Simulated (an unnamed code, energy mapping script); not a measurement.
# Spin model of NaNiO2 from collinear orders

Aim: the exchange couplings of NaNiO2 from the energies of a few collinear orders, and the ordering temperature that they give.

Method: r²SCAN; plane waves, collinear spin, no spin–orbit coupling, in the unnamed code.

### Step 1. The starting structure

Symmetry: C2/m, No. 12, monoclinic system. Conventional cell: a = 5.330 Å, b = 2.860 Å, c = 5.590 Å, α = 90.00°, β = 110.50°, γ = 90.00°. Nearest to Na lie 6 O at 2.29 to 2.34 Å. Nearest to Ni lie 6 O at 1.95 to 2.17 Å. Nearest to O lie 3 Ni at 1.95 to 2.17 Å and 3 Na at 2.29 to 2.34 Å. Farther neighbours and most contacts between anions are not listed.

Coordinates:

```cif
data_structure
_symmetry_space_group_name_H-M 'P 1'
_symmetry_Int_Tables_number 1
_cell_length_a 3.0244
_cell_length_b 3.0244
_cell_length_c 5.5900
_cell_angle_alpha 107.974
_cell_angle_beta 107.974
_cell_angle_gamma 56.435
_cell_volume 39.91
loop_
_atom_site_label
_atom_site_type_symbol
_atom_site_fract_x
_atom_site_fract_y
_atom_site_fract_z
_atom_site_occupancy
Na1 Na 0.50000 0.50000 0.50000 1
Ni2 Ni 0.00000 0.00000 0.00000 1
O3 O 0.27800 0.27800 0.79500 1
O4 O 0.72200 0.72200 0.20500 1
```

The meta-GGA has less self-interaction than a GGA and tends to give larger moments than a GGA does.

### Step 2. Parallel start in cell A (8 atoms)

The parallel order is the zero of energy for this cell and mesh.

File input.yaml:

```yaml
crystal:
  lattice:
    - [2.665, -1.43, 0.0]
    - [-2.665, -4.29, 0.0]
    - [-0.707340739, 1.43, -5.235997538]
  atoms:
    - { symbol: Na, position: [0.25, 0.75, 0.5] }
    - { symbol: Na, position: [0.75, 0.25, 0.5] }
    - { symbol: Ni, position: [0.0, 0.0, 0.0], spin: 2.0 }
    - { symbol: Ni, position: [0.5, 0.5, 0.0], spin: 2.0 }
    - { symbol: O, position: [0.622, 0.861, 0.205] }
    - { symbol: O, position: [0.122, 0.361, 0.205] }
    - { symbol: O, position: [0.878, 0.639, 0.795] }
    - { symbol: O, position: [0.378, 0.139, 0.795] }
magnetization:
  spin_polarized: true
kpoints:
  mp_grid: { grid: [9, 6, 5] }
hamiltonian:
  xc: r2scan
scf:
  occupations: { method: fermi_dirac, width: 0.05 }
output:
  eigenvalues: true
```

Started as:

```bash
$ dft run input.yaml --threads 4 --pin off --max-ram 8192MiB --backend cpu --events-out ev --progress --plain --runs-dir out
```

Numbers of over 12 decimals in the logs are rounded to 6 here.

The program printed:

```text
Engine: dft, aarch64-unknown-linux-gnu
Pseudopotentials: kind: paw
Pseudopotential: Na, paw, valence charge 9, recommended cutoff 500 eV (meta_gga), Na.paw
Pseudopotential: Ni, paw, valence charge 18, recommended cutoff 500 eV (meta_gga), Ni.paw
Pseudopotential: O, paw, valence charge 6, recommended cutoff 500 eV (meta_gga), O.paw
Functional definition: r2SCAN
  parameter k0 = 0.174
  parameter k1 = 0.065
  parameter a1 = 4.9479
  exchange = r2scan_x(k0 = k0, k1 = k1, a1 = a1)
  correlation = r2scan_c
Crystal: 8 atoms, lattice volume = 79.816 Å³
Basis set: ecut = 500 eV, 2033 PW (Γ), exchange–correlation on 96×160×160 points (64 copies of the dense FFT grid, shifted against one another)
Bands: 50, of which v1, the nominal top of the filled ones, is band 39 counted from 1 (38 counted from 0)
Symmetry: 4 space group operations
Space group: C2/m (ITA 12), of the structure as read, at distance tolerance 4.3e-5 Å
Magnetic group: BNS 12.58 (UNI 65), of the structure as read, at distance tolerance 4.3e-5 Å
k-points: 136 of 270
Non-local potential: Na, projectors of the file, l = 0: 3, l = 1: 2, l = 2: 1
Non-local potential: Ni, projectors of the file, l = 0: 3, l = 1: 2, l = 2: 3, l = 3: 1
Non-local potential: O, projectors of the file, l = 0: 2, l = 1: 2, l = 2: 1
PAW form: soft (Blöchl's): semilocal exchange-correlation on the pseudo side does not see the compensation charge
PAW frozen core: Na, regenerated for the run's functional (the file was generated under x = pbe(κ = 0.804, μ = 0.219515), c = pbe(β = 0.066725))
PAW frozen core: Ni, regenerated for the run's functional (the file was generated under x = pbe(κ = 0.804, μ = 0.219515), c = pbe(β = 0.066725))
PAW frozen core: O, regenerated for the run's functional (the file was generated under x = pbe(κ = 0.804, μ = 0.219515), c = pbe(β = 0.066725))
PAW one-centre angular grid: Na, 302 points (default); XC on 339 of its mesh's 2595 points in the sphere
PAW one-centre angular grid: Ni, 590 points (default); XC on 160 Gauss nodes
PAW one-centre angular grid: O, 302 points (default); XC on 160 Gauss nodes
Initial density: superposition of atomic densities (chi_scale 0.1, normalization cell, long waves kept (reshape's long-wave potential 0.10 eV rms))
Starting moments: Σ|m| = 4 μB on 2 of 8 sites
Initial wavefunctions: pseudopotential atomic-orbital guess
Functional: x = r2scan, c = r2scan; τ floored in thin density (d = 2e-4 eV/Å³)
SCF iter   1: F=—  HF=-16940.757763 eV  |F-HF|=—  |Δ(HF+E_count)|=         —  Δρ=1.05e-1 (↑5.48e-2 ↓1.05e-1)  dr2=1.08e1  dr2_τ=3.39e-2  dr2_m=9.40e-1  M=3.321 μB ∫|m|=3.346 μB  β_m=1.00  ethr=3.10e-3  ⟨swp⟩=5.8  Hψ=46250  notcnv=0  defer=32
Mixer restart at iter 1: flushing history
preconditioner: auto → Kerker (q_TF=auto, 2.718 Å⁻¹)  [metal: Δε(μ)=0.000 eV  Ē_g=18.103 eV  σ=0.050 eV  W_gap=0.00  n_scr=30 (ndim 8)  ℏωp=31.7 eV  f_vac=0.000  D(μ)=9.99/eV (n_scr^D=154)]
spin=Collinear: Kerker preconditioning applied to the charge; magnetization (m = ρ↑ − ρ↓) channel mixes plain (no charge-response kernel on spin).
SCF iter   2: F=—  HF=-16941.164377 eV  |F-HF|=—  |Δ(HF+E_count)|=   4.07e-1  Δρ=3.91e-2 (↑3.78e-2 ↓3.91e-2)  dr2=2.73e0  dr2_τ=4.32e-2  dr2_m=3.86e-2  M=3.183 μB ∫|m|=3.346 μB  β_m=1.00  ethr=3.10e-3  ⟨swp⟩=2.9  Hψ=29352  notcnv=0  defer=935  κ⁻¹=1.0e0(r=1)
SCF iter   3: F=—  HF=-16941.708531 eV  |F-HF|=—  |Δ(HF+E_count)|=   5.44e-1  Δρ=3.23e-2 (↑2.74e-2 ↓3.23e-2)  dr2=1.35e0  dr2_τ=1.64e-2  dr2_m=1.58e-1  M=2.601 μB ∫|m|=2.996 μB  β_m=1.00  ethr=3.10e-3  ⟨swp⟩=2.0  Hψ=16754  notcnv=0  defer=1049  κ⁻¹=8.3e-2(r=2)
SCF iter   4: F=—  HF=-16942.096221 eV  |F-HF|=—  |Δ(HF+E_count)|=   3.88e-1  Δρ=1.96e-2 (↑1.88e-2 ↓1.96e-2)  dr2=6.04e-1  dr2_τ=6.26e-3  dr2_m=6.19e-2  M=2.053 μB ∫|m|=2.679 μB  β_m=1.00  ethr=1.73e-3  ⟨swp⟩=2.5  Hψ=19481  notcnv=0  defer=1359  κ⁻¹=1.9e-2(r=3)
SCF iter   5: F=—  HF=-16942.369504 eV  |F-HF|=—  |Δ(HF+E_count)|=   2.73e-1  Δρ=2.26e-2 (↑1.58e-2 ↓2.26e-2)  dr2=2.14e-1  dr2_τ=7.00e-3  dr2_m=2.25e-1  M=2.000 μB ∫|m|=2.447 μB  β_m=1.00  ethr=7.74e-4  ⟨swp⟩=2.7  Hψ=26590  notcnv=0  defer=1360  κ⁻¹=2.7e-3(r=4)
SCF iter   6: F=—  HF=-16942.659232 eV  |F-HF|=—  |Δ(HF+E_count)|=         —  Δρ=1.13e-2 (↑7.85e-3 ↓1.13e-2)  dr2=1.41e-1  dr2_τ=2.31e-3  dr2_m=3.70e-2  M=2.000 μB ∫|m|=2.408 μB  β_m=1.00  ethr=2.74e-4  ⟨swp⟩=2.0  Hψ=26133  notcnv=0  defer=1358
Mixer restart at iter 6: flushing history
SCF iter   7: F=—  HF=-16942.774323 eV  |F-HF|=—  |Δ(HF+E_count)|=   1.15e-1  Δρ=5.51e-3 (↑5.51e-3 ↓4.18e-3)  dr2=8.83e-2  dr2_τ=6.76e-4  dr2_m=2.41e-3  M=2.000 μB ∫|m|=2.366 μB  β_m=1.00  ethr=1.81e-4  ⟨swp⟩=2.0  Hψ=26146  notcnv=0  defer=1358  κ⁻¹=1.0e0(r=1)
SCF iter   8: F=—  HF=-16942.786068 eV  |F-HF|=—  |Δ(HF+E_count)|=   1.17e-2  Δρ=3.41e-3 (↑3.41e-3 ↓2.93e-3)  dr2=5.67e-2  dr2_τ=2.61e-4  dr2_m=5.61e-4  M=2.000 μB ∫|m|=2.336 μB  β_m=1.00  ethr=1.13e-4  ⟨swp⟩=1.8  Hψ=14747  notcnv=0  defer=1338  κ⁻¹=1.0e-1(r=2)
[...]
SCF iter  11: F=—  HF=-16942.801273 eV  |F-HF|=—  |Δ(HF+E_count)|=   2.75e-4  Δρ=7.28e-4 (↑7.28e-4 ↓5.63e-4)  dr2=1.02e-3  dr2_τ=1.44e-5  dr2_m=1.28e-5  M=2.000 μB ∫|m|=2.244 μB  β_m=1.00  ethr=6.52e-6  ⟨swp⟩=2.0  Hψ=21783  notcnv=0  defer=1340  κ⁻¹=9.7e-4(r=5)
SCF iter  12: F=—  HF=-16942.800914 eV  |F-HF|=—  |Δ(HF+E_count)|=   3.59e-4  Δρ=5.03e-4 (↑2.48e-4 ↓5.03e-4)  dr2=1.74e-4  dr2_τ=4.39e-6  dr2_m=2.69e-5  M=2.000 μB ∫|m|=2.243 μB  β_m=1.00  ethr=1.31e-6  ⟨swp⟩=2.0  Hψ=19622  notcnv=0  defer=1333  κ⁻¹=3.7e-4(r=6)
SCF iter  13: F=—  HF=-16942.801047 eV  |F-HF|=—  |Δ(HF+E_count)|=   1.33e-4  Δρ=2.69e-4 (↑2.06e-4 ↓2.69e-4)  dr2=6.17e-5  dr2_τ=1.56e-6  dr2_m=7.10e-6  M=2.000 μB ∫|m|=2.243 μB  β_m=1.00  ethr=2.23e-7  ⟨swp⟩=2.0  Hψ=22525  notcnv=0  defer=1328  κ⁻¹=1.8e-4(r=7)
SCF iter  14: F=—  HF=-16942.801287 eV  |F-HF|=—  |Δ(HF+E_count)|=   2.40e-4  Δρ=2.06e-4 (↑1.13e-4 ↓2.06e-4)  dr2=5.13e-5  dr2_τ=3.58e-7  dr2_m=2.71e-6  M=2.000 μB ∫|m|=2.246 μB  β_m=1.00  ethr=7.91e-8  ⟨swp⟩=2.0  Hψ=23910  notcnv=0  defer=1328  κ⁻¹=3.9e-5(r=8)
SCF iter  15: F=—  HF=-16942.801370 eV  |F-HF|=—  |Δ(HF+E_count)|=   8.32e-5  Δρ=8.67e-5 (↑8.50e-5 ↓8.67e-5)  dr2=1.20e-5  dr2_τ=1.24e-7  dr2_m=1.11e-6  M=2.000 μB ∫|m|=2.248 μB  β_m=1.00  ethr=6.58e-8  ⟨swp⟩=2.0  Hψ=21505  notcnv=0  defer=1326  κ⁻¹=2.8e-5(r=8)
SCF iter  16: F=—  HF=-16942.801406 eV  |F-HF|=—  |Δ(HF+E_count)|=   3.52e-5  Δρ=6.01e-5 (↑6.01e-5 ↓4.40e-5)  dr2=4.00e-6  dr2_τ=3.31e-8  dr2_m=1.69e-7  M=2.000 μB ∫|m|=2.249 μB  β_m=1.00  ethr=1.54e-8  ⟨swp⟩=2.0  Hψ=22900  notcnv=0  defer=1322  κ⁻¹=1.9e-5(r=8)
SCF iter  17: F=—  HF=-16942.801416 eV  |F-HF|=—  |Δ(HF+E_count)|=   1.09e-5  Δρ=2.10e-5 (↑2.10e-5 ↓1.86e-5)  dr2=3.89e-7  dr2_τ=1.06e-8  dr2_m=1.28e-8  M=2.000 μB ∫|m|=2.250 μB  β_m=1.00  ethr=5.13e-9  ⟨swp⟩=2.0  Hψ=24227  notcnv=0  defer=1322  κ⁻¹=2.3e-5(r=8)
SCF iter  18: F=—  HF=-16942.801418 eV  |F-HF|=—  |Δ(HF+E_count)|=   1.07e-6  Δρ=1.27e-5 (↑1.12e-5 ↓1.27e-5)  dr2=1.27e-7  dr2_τ=3.19e-9  dr2_m=1.58e-9  M=2.000 μB ∫|m|=2.251 μB  β_m=1.00  ethr=4.99e-10  ⟨swp⟩=2.0  Hψ=24210  notcnv=0  defer=1322  κ⁻¹=7.8e-6(r=8)
SCF iter  19: F=—  HF=-16942.801418 eV  |F-HF|=—  |Δ(HF+E_count)|=   3.41e-7  Δρ=4.18e-6 (↑3.13e-6 ↓4.18e-6)  dr2=1.31e-8  dr2_τ=2.78e-10  dr2_m=9.41e-10  M=2.000 μB ∫|m|=2.251 μB  β_m=1.00  ethr=1.63e-10  ⟨swp⟩=2.0  Hψ=24201  notcnv=0  defer=1322  κ⁻¹=3.2e-6(r=8)
SCF iter  20: F=-16942.801418 eV  HF=-16942.801418 eV  |F-HF|=1.45e-8  |Δ(HF+E_count)|=   2.70e-8  Δρ=2.82e-6 (↑2.47e-6 ↓2.82e-6)  dr2=1.12e-8  dr2_τ=1.02e-10  dr2_m=8.93e-11  M=2.000 μB ∫|m|=2.251 μB  ethr=1.68e-11  ⟨swp⟩=8.7  Hψ=55825  notcnv=0
SCF 1 converged in 20 iterations: F = -16942.801418 eV  dr2 = 1.12e-8
  greatest PAW one-centre occupation: 1.002 electrons in one spin orbital (limit 2), on the Ni atom at site 3 (counted from 0), in its partial waves of l = 1
this state was not tested for a lower state beside it, because the mixer in use, unlike msr1, does not test its closes by its own steps (another_mixer; see scf.mixing.algorithm and scf.lower_state_search)
SCF converged after 20 iterations
Magnetization: 2.0000 μB (40.0000 up, 38.0000 down)
Absolute magnetization: 2.2624 μB (∫|ρ↑−ρ↓|, with the PAW one-centre terms)
Spin contamination: 0.0636 ħ² per cell (⟨S²⟩ above its minimum at these occupations)
Per-site moments (μB) at R_I (Å): [(0.00213505, 0.945011), (0.00213505, 0.945011), (0.878463, 0.805007), (0.878463, 0.805007), (0.045508, 0.805007), (0.045508, 0.805007), (0.045508, 0.805007), (0.045508, 0.805007)]
Free energy (F): -16942.801418 eV
Harris-Foulkes:  -16942.801418 eV  (|F-HF|=1.45e-8)
Internal energy: -16942.798184 eV  (E = F + TS)
E sigma→0 (E₀):  -16942.799801 eV
Entropy (-TS):   -0.003234 eV (-0.404 meV/atom)
Fermi energy:    9.161900 eV
--- Per-component energies (eV) ---
  E_band       = -1280.623283
  E_kinetic    = 1494.406853
  E_local      = -12402.205013  (includes V_loc(G=0)·N_el)
  E_nonlocal   = 1697.887157
  E_hartree    = 4995.043756
  E_xc         = -523.127312
  E_vxc        = -762.854262  (∫ρ·V_xc dr)
  E_paw        = -4452.386023  (= ΣΔE_a)
  E_vpaw       = -1350.788467  (= ΣTr[D̂ρ^β])
  E_aug_tail   = 0.005053  (compensation charges beyond the density's cutoff)
  E_vtau       = 52.828574  (kinetic-family band-sum trace: ∫τ·v_τ [+ j·A + Jᵃ·Aᵃ] dr)
  E_ewald      = -7751.642217
  E_core_change = -0.780435  (= ΣΔE_core)
  E_smearing   = -0.003234  (= −TS)
  E_closure    = 0.000000  (closes the sum)
  Σ components = -16942.801418   (vs F -16942.801418, Δ=0.00e0)
--- Band table (eV; the first three rows and the last of 272) ---
  k-point 0 ↑: bands = [... 35 lower, 7.2907, 7.3594, 7.3846, 8.8272, 9.0887, 9.6626, 10.0952, 13.6188, ... 7 higher]
  k-point 1 ↑: bands = [... 35 lower, 7.3348, 7.3557, 7.4242, 8.8588, 9.1140, 9.6962, 10.1162, 14.1013, ... 7 higher]
  k-point 2 ↑: bands = [... 35 lower, 7.2955, 7.3105, 7.4645, 8.9079, 9.1520, 9.7570, 10.1493, 15.2253, ... 7 higher]
  k-point 135 ↓: bands = [... 35 lower, 7.7600, 7.8365, 7.8908, 10.6965, 10.7141, 10.9444, 10.9689, 17.7619, ... 7 higher]
```

It took 62 s on 4 threads of Arm Neoverse V2, shared host; peak memory 1.2 GiB; 4 min of CPU time.

The column dr2 measures how far the density is from self-consistency, as an energy; F and HF (Harris–Foulkes) agree once it is small.

Spin moment in the sphere by atom:

```
atom  spin moment in the sphere (μB)
 Na1                           0.002
 Na2                           0.002
 Ni3                           0.878
 Ni4                           0.878
  O5                           0.046
  O6                           0.046
  O7                           0.046
  O8                           0.046
```

The run ends ferromagnetic.

### Step 3. Order 2: compensated +−, cell A of 8 atoms

This order reverses 2 of the 2 neighbours at 2.86 Å and 2 of the 4 neighbours at 3.02 Å, counted for an average magnetic atom.

input.yaml: that of step 2 with these lines changed.

```diff
@@ -9,3 +9,3 @@
     - { symbol: Ni, position: [0.0, 0.0, 0.0], spin: 2.0 }
-    - { symbol: Ni, position: [0.5, 0.5, 0.0], spin: 2.0 }
+    - { symbol: Ni, position: [0.5, 0.5, 0.0], spin: -2.0 }
     - { symbol: O, position: [0.622, 0.861, 0.205] }
```

The program printed:

```text
[...]
Crystal: 8 atoms, lattice volume = 79.816 Å³
Basis set: ecut = 500 eV, 2033 PW (Γ), exchange–correlation on 96×160×160 points (64 copies of the dense FFT grid, shifted against one another)
Bands: 50, of which v1, the nominal top of the filled ones, is band 39 counted from 1 (38 counted from 0)
Symmetry: 2 space group operations
[...]
k-points: 136 of 270
[...]
Starting moments: Σ|m| = 4 μB on 2 of 8 sites
Starting magnetic order: antiferromagnet; a translation exchanges its spin sublattices: spin-degenerate at every k-point
[...]
SCF iter   1: F=—  HF=-16940.763749 eV  |F-HF|=—  |Δ(HF+E_count)|=         —  Δρ=8.40e-2 (↑8.40e-2 ↓8.40e-2)  dr2=1.09e1  dr2_τ=2.97e-2  dr2_m=9.27e-1  M=0.000 μB ∫|m|=3.037 μB  β_m=0.30  ethr=3.10e-3  ⟨swp⟩=5.7  Hψ=23200  notcnv=0  defer=16
[...]
SCF iter  20: F=-16942.793603 eV  HF=-16942.793603 eV  |F-HF|=1.40e-8  |Δ(HF+E_count)|=   3.49e-8  Δρ=4.03e-6 (↑4.03e-6 ↓4.03e-6)  dr2=3.06e-8  dr2_τ=1.06e-10  dr2_m=8.25e-10  M=0.000 μB ∫|m|=2.352 μB  ethr=1.06e-10  ⟨swp⟩=8.6  Hψ=24471  notcnv=0
SCF 1 converged in 20 iterations: F = -16942.793603 eV  dr2 = 3.06e-8
[...]
SCF converged after 20 iterations
Magnetization: 0.0000 μB (39.0000 up, 39.0000 down)
Absolute magnetization: 2.3544 μB (∫|ρ↑−ρ↓|, with the PAW one-centre terms)
[...]
Per-site moments (μB) at R_I (Å): [(-2.3021357341951773e-18, 0.945011), (1.714213052236091e-18, 0.945011), (0.876976, 0.805007), (-0.876976, 0.805007), (0.099083, 0.805007), (-0.099083, 0.805007), (-0.099083, 0.805007), (0.099083, 0.805007)]
Free energy (F): -16942.793603 eV
[...]
Internal energy: -16942.791205 eV  (E = F + TS)
E sigma→0 (E₀):  -16942.792404 eV
Entropy (-TS):   -0.002398 eV (-0.300 meV/atom)
Fermi energy:    9.174662 eV
[...]
--- Band table (eV; the first three rows and the last of 272) ---
  k-point 0 ↑: bands = [... 35 lower, 7.5580, 7.6406, 7.6778, 9.0125, 9.8442, 10.9072, 11.0998, 13.7050, ... 7 higher]
  k-point 1 ↑: bands = [... 35 lower, 7.4988, 7.6460, 7.7480, 9.0392, 9.8807, 10.9343, 11.1149, 14.1855, ... 7 higher]
  k-point 2 ↑: bands = [... 35 lower, 7.4511, 7.6145, 7.7879, 9.0804, 9.9422, 10.9795, 11.1371, 15.3075, ... 7 higher]
  k-point 135 ↓: bands = [... 35 lower, 7.3852, 7.7335, 7.8181, 8.5577, 9.6324, 10.6923, 10.9604, 17.7006, ... 7 higher]
```

It took 37 s on 4 threads; peak memory 1.2 GiB; 2.4 min of CPU time.

Spin moment in the sphere by atom:

```
atom  spin moment in the sphere (μB)
 Na1                           0.000
 Na2                           0.000
 Ni3                           0.877
 Ni4                          -0.877
  O5                           0.099
  O6                          -0.099
  O7                          -0.099
  O8                           0.099
```

The run ends antiferromagnetic, 3.70 meV a magnetic atom above the parallel order of its cell (energies taken at zero occupation width, not the printed F).

[end of part 1 of 2]

[Logs and program files are shortened in this print: banners, set-up blocks, solver, clock and traceback lines can be left out without a mark of their own.]

[Logs are printed without paths, hosts, clocks, repeated set-up lines and the standing remarks that a program may print on its own settings, such as how far it seeks lower states.]

[Hosts, paths, dates, database ids (printed as entryN), source tags and the programs' standing remarks are cut or masked in the printed files.]

[Where a cell is said to come from a database of computed structures, the database is the Materials Project.]
